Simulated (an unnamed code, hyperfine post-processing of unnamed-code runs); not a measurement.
# Fermi-contact shifts in Na3CoPCO7, part 2 of 2

Aim: the shifts that the unpaired electrons of Co give to the NMR lines of 31P, 23Na and 13C in Na3CoPCO7 at 298 K.

DFT, PBEsol+U, plane-wave PAW, default files, collinear spin, scalar-relativistic.

So far. Step 2 (Saturated spin state): Spin density in the ac plane at fractional y = 0.250, with atoms of Co and P and Na and O and C within 0.2 Å of it.

## Step 3: Spin flips

Above the ordering point the moments are not free: their couplings set the Weiss constant, which scales every shift. Reversing one ion measures these couplings, and shows at once how much of each shift that ion sends.

File input.yaml:

```yaml
crystal:
  lattice:
    - [5.1456, 0.0, 0.0]
    - [0.0, 6.61758, 0.0]
    - [-0.0798849921, 0.0, 8.8924611858]
  atoms:
    - { symbol: Co, position: [0.2178822292, 0.25, 0.3559127853], spin: -2.5 }
    - { symbol: Co, position: [0.7821177708, 0.75, 0.6440872147], spin: 2.5 }
    - { symbol: P, position: [0.2957503512, 0.75, 0.4139830555] }
    - { symbol: P, position: [0.7042496488, 0.25, 0.5860169445] }
    - { symbol: Na, position: [0.2295105278, 0.75, 0.0802685043] }
    - { symbol: Na, position: [0.7704894722, 0.25, 0.9197314957] }
    - { symbol: Na, position: [0.7503070423, 0.5024471558, 0.2655926539] }
    - { symbol: Na, position: [0.2496929577, 0.0024471558, 0.7344073461] }
    - { symbol: Na, position: [0.2496929577, 0.4975528442, 0.7344073461] }
    - { symbol: Na, position: [0.7503070423, 0.9975528442, 0.2655926539] }
    - { symbol: O, position: [0.4044786502, 0.25, 0.5569745951] }
    - { symbol: O, position: [0.5955213498, 0.75, 0.4430254049] }
    - { symbol: O, position: [0.1567790977, 0.75, 0.5666767935] }
    - { symbol: O, position: [0.8432209023, 0.25, 0.4333232065] }
    - { symbol: O, position: [0.7777593611, 0.0628571608, 0.6831676327] }
    - { symbol: O, position: [0.2222406389, 0.5628571608, 0.3168323673] }
    - { symbol: O, position: [0.2222406389, 0.9371428392, 0.3168323673] }
    - { symbol: O, position: [0.7777593611, 0.4371428392, 0.6831676327] }
    - { symbol: O, position: [0.281329218, 0.25, 0.9181214847] }
    - { symbol: O, position: [0.718670782, 0.75, 0.0818785153] }
    - { symbol: O, position: [0.4892740927, 0.25, 0.1409919254] }
    - { symbol: O, position: [0.5107259073, 0.75, 0.8590080746] }
    - { symbol: O, position: [0.0560517371, 0.25, 0.1323491957] }
    - { symbol: O, position: [0.9439482629, 0.75, 0.8676508043] }
    - { symbol: C, position: [0.2767425187, 0.25, 0.06270429] }
    - { symbol: C, position: [0.7232574813, 0.75, 0.93729571] }
magnetization:
  spin_polarized: true
kpoints:
  mp_grid: { grid: [5, 4, 3] }
scf:
  lower_state_search: "off"
  occupations: { method: fermi_dirac, width: 0.02 }
hamiltonian:
  xc: pbesol
  hubbard: [{ species: Co, l: d, u_eff: 3.3 }]
output:
  efg:
    contact_densities: true
    quadrupole_moments_barn: { Co: 0.42, Na: 0.104, O: -0.02558 }
  forces: false
```

Command:

```sh
$ dft run input.yaml --threads 8 --pin off --max-ram 16384MiB --backend cpu --events-out ev --progress --plain --runs-dir out
```

Log:

```text
[a pick of lines, long numbers rounded; other set-up, energy and force rows are left out]
[...]
atom   1  Co V_zz =   -13.106897   η = 0.3894   by run symmetry: allowed   C_q = -133.1078 MHz
[...]
atom   2  Co V_zz =   -13.106985   η = 0.3894   by run symmetry: allowed   C_q = -133.1087 MHz
[...]
atom   3  P  V_zz =    +0.299567   η = 0.6892   by run symmetry: allowed
[...]
atom   4  P  V_zz =    +0.299577   η = 0.6891   by run symmetry: allowed
[...]
atom   5  Na V_zz =    +1.594988   η = 0.6601   by run symmetry: allowed   C_q = +4.0109 MHz
[...]
atom   6  Na V_zz =    +1.594988   η = 0.6601   by run symmetry: allowed   C_q = +4.0109 MHz
[...]
atom   7  Na V_zz =    -0.821886   η = 0.4944   by run symmetry: allowed   C_q = -2.0668 MHz
[...]
atom   8  Na V_zz =    -0.821886   η = 0.4944   by run symmetry: allowed   C_q = -2.0668 MHz
[...]
atom  16  O  V_zz =    +8.681372   η = 0.2284   by run symmetry: allowed   C_q = -5.3696 MHz
[...]
atom  17  O  V_zz =    +8.681372   η = 0.2284   by run symmetry: allowed   C_q = -5.3696 MHz
[...]
atom  18  O  V_zz =    +8.681364   η = 0.2284   by run symmetry: allowed   C_q = -5.3696 MHz
[...]
atom  19  O  V_zz =   +11.344606   η = 0.9359   by run symmetry: allowed   C_q = -7.0169 MHz
[...]
atom  20  O  V_zz =   +11.344604   η = 0.9359   by run symmetry: allowed   C_q = -7.0169 MHz
[...]
atom  21  O  V_zz =   +10.906060   η = 0.7597   by run symmetry: allowed   C_q = -6.7456 MHz
[...]
atom  22  O  V_zz =   +10.906046   η = 0.7597   by run symmetry: allowed   C_q = -6.7456 MHz
[...]
atom  23  O  V_zz =   +10.782022   η = 0.6112   by run symmetry: allowed   C_q = -6.6689 MHz
[...]
atom  24  O  V_zz =   +10.781994   η = 0.6112   by run symmetry: allowed   C_q = -6.6689 MHz
[...]
atom  25  C  V_zz =    +2.528343   η = 0.0671   by run symmetry: allowed
[...]
atom  26  C  V_zz =    +2.528340   η = 0.0671   by run symmetry: allowed
[...]
Occupation matrices written to <dir>
```

Run time: 2 min. Hardware: 8 threads of Arm Neoverse N1, shared host; peak memory 2.8 GiB; 15 min of CPU time.

The parallel state has -28876.9411 eV at zero smearing. Each flip reverses one ion with all its periodic images. It gives an energy and, by half the change of the contact field, the share of that set of ions in each shift at 298 K (ppm; atoms of one site can get unlike shares):

| atom reversed | energy (eV) | change (meV) | P | Na(1) | Na(2) | C | O(1) | O(2) | O(3) |
| --- | --- | --- | --- | --- | --- | --- | --- | --- | --- |
| Co1 | -28876.9422 | -1.0 | 2570 / 4450 | 217 / 279 | -152 / 75 | -594 / 0.4 | -89 / 12400 | 17 / 15600 | 267 / 13900 |

In mean-field theory Θ = ΔE (S + 1) / (6 S k_B): Θ = -3 K. Couplings between an ion and its own images are missing, and in this cell images lie no farther than 1.2 times the shortest distance between magnetic ions, so couplings that may matter are lost and this Θ is not relied on. Θ = 0 is used for the shifts.

## Step 4: The ladder of functionals

Spin transfer to the ligands hangs on how far the functional delocalises the open shell, so other levels show how much the fields depend on it.

Contact fields (T) with all moments parallel; times on 8 threads of Arm Neoverse N1, shared host. Each level takes the cutoff that its files ask for.

| level | moment (μB) | time | P | Na(1) | Na(2) | C | O(1) | O(2) |
| --- | --- | --- | --- | --- | --- | --- | --- | --- |
| PBEsol +U Co 3.3 eV | 6.00 | 77 s | 1.87 | 0.132 | -0.0205 | -0.158 | 3.29 | 4.17 |
| PBEsol +U Co 3 eV | 6.00 | 70 s | 1.88 | 0.134 | -0.0211 | -0.164 | 3.33 | 4.23 |
| r2SCAN | 6.00 | 2 min | 1.84 | 0.119 | -0.0353 | -0.216 | 3.95 | 4.83 |

## Step 5: Scaling to the paramagnet

The shift is δ = B · g μB (S + 1) / (3 k_B (T − Θ)) with g = 2; at 298 K and Θ = 0 K one tesla gives 3757 ppm. The anisotropy is a sum over point dipoles on the Co ions, scaled alike; on atoms bound to Co, spin in their own p shell adds an anisotropy that this leaves out.

| site | nucleus | δ_iso (ppm) | reduced anisotropy (ppm) | asymmetry |
| --- | --- | --- | --- | --- |
| P | 31P | 7020 | -551 | 0.63 |
| Na(1) | 23Na | 496 | 347 | 0.79 |
| Na(2) | 23Na | -77 | 429 | 0.40 |
| C | 13C | -594 | 1290 | 0.04 |
| O(1) | 17O | 12300 | 2100 | 0.18 |
| O(2) | 17O | 15700 | 2540 | 0.21 |
| O(3) | 17O | 14200 | 2160 | 0.06 |
| O(4) | 17O | 429 | 455 | 0.19 |
| O(5) | 17O | 4980 | 1490 | 0.23 |
| O(6) | 17O | 9390 | 2160 | 0.07 |

The reduced anisotropy is δ_zz − δ_iso, with zz the principal value farthest from δ_iso. The Weiss constant adds its own doubt: exchange couplings from semilocal functionals with a U can miss even their sign, and a Θ lower by 100 K would lower every shift by 25 %.

## Step 6: Results

```json
{
 "spin of Co": "1.50",
 "Weiss constant, mean field (rough, not used)": "-3 K",
 "31P contact shift at 298 K, Θ = 0 K": "7020 ppm",
 "23Na contact shift at 298 K, Θ = 0 K": "496, -77 ppm",
 "13C contact shift at 298 K, Θ = 0 K": "-594 ppm",
 "17O contact shift at 298 K, Θ = 0 K": "12300, 15700, 14200, 429, 4980, 9390 ppm"
}
```

In words: At 298 K the Co moments shift 31P on P by 7020 ppm, 23Na on Na(1) by 496 ppm, 23Na on Na(2) by -77 ppm, 13C on C by -594 ppm, 17O on O(1) by 12300 ppm and 17O on O(2) by 15700 ppm, scaled with a pure Curie law. No measured Weiss constant is at hand, and the one from single flips is too rough to scale with, so the shifts are given for a pure Curie law; each 30 K of Θ would move them by about 10 %. Over the levels shown that keep the moment, the field at P runs from 1.84 T (r2SCAN) to 1.88 T (PBEsol +U Co 3 eV). 1 further run of this session (trial settings, or flips that did not finish) is not shown. The shift of Na(2) and C is negative: the spin density at the nucleus is opposite to the Co moments, the mark of spin polarisation outweighing delocalisation. All this holds only well above the ordering temperature and the strongest exchange, neither of which is computed. The orbital (chemical) shift and the pseudocontact shift from g anisotropy are not included. The moment is taken as spin only; Co in this state can carry an orbital part, which raises the real effective moment. For anions bound to the magnetic ion the point-dipole anisotropy lacks the spin in their own p orbitals, and their lines are broad and relax fast. On O(4) total and valence fields differ by over a quarter of the total (by up to 0.88 times the total); that core part hangs on the functional and on the program's treatment of the cores, and where it exceeds the total neither size nor sign of the shift is settled. The dipole sum is for a spherical crystallite; bulk susceptibility, which broadens real lines, and quadrupolar couplings are left out.

[Logs are printed without paths, hosts, clocks, repeated set-up lines and the standing remarks that a program may print on its own settings, such as how far it seeks lower states.]

[Hosts, paths, dates, database ids (printed as entryN), source tags and the programs' standing remarks are cut or masked in the printed files.]
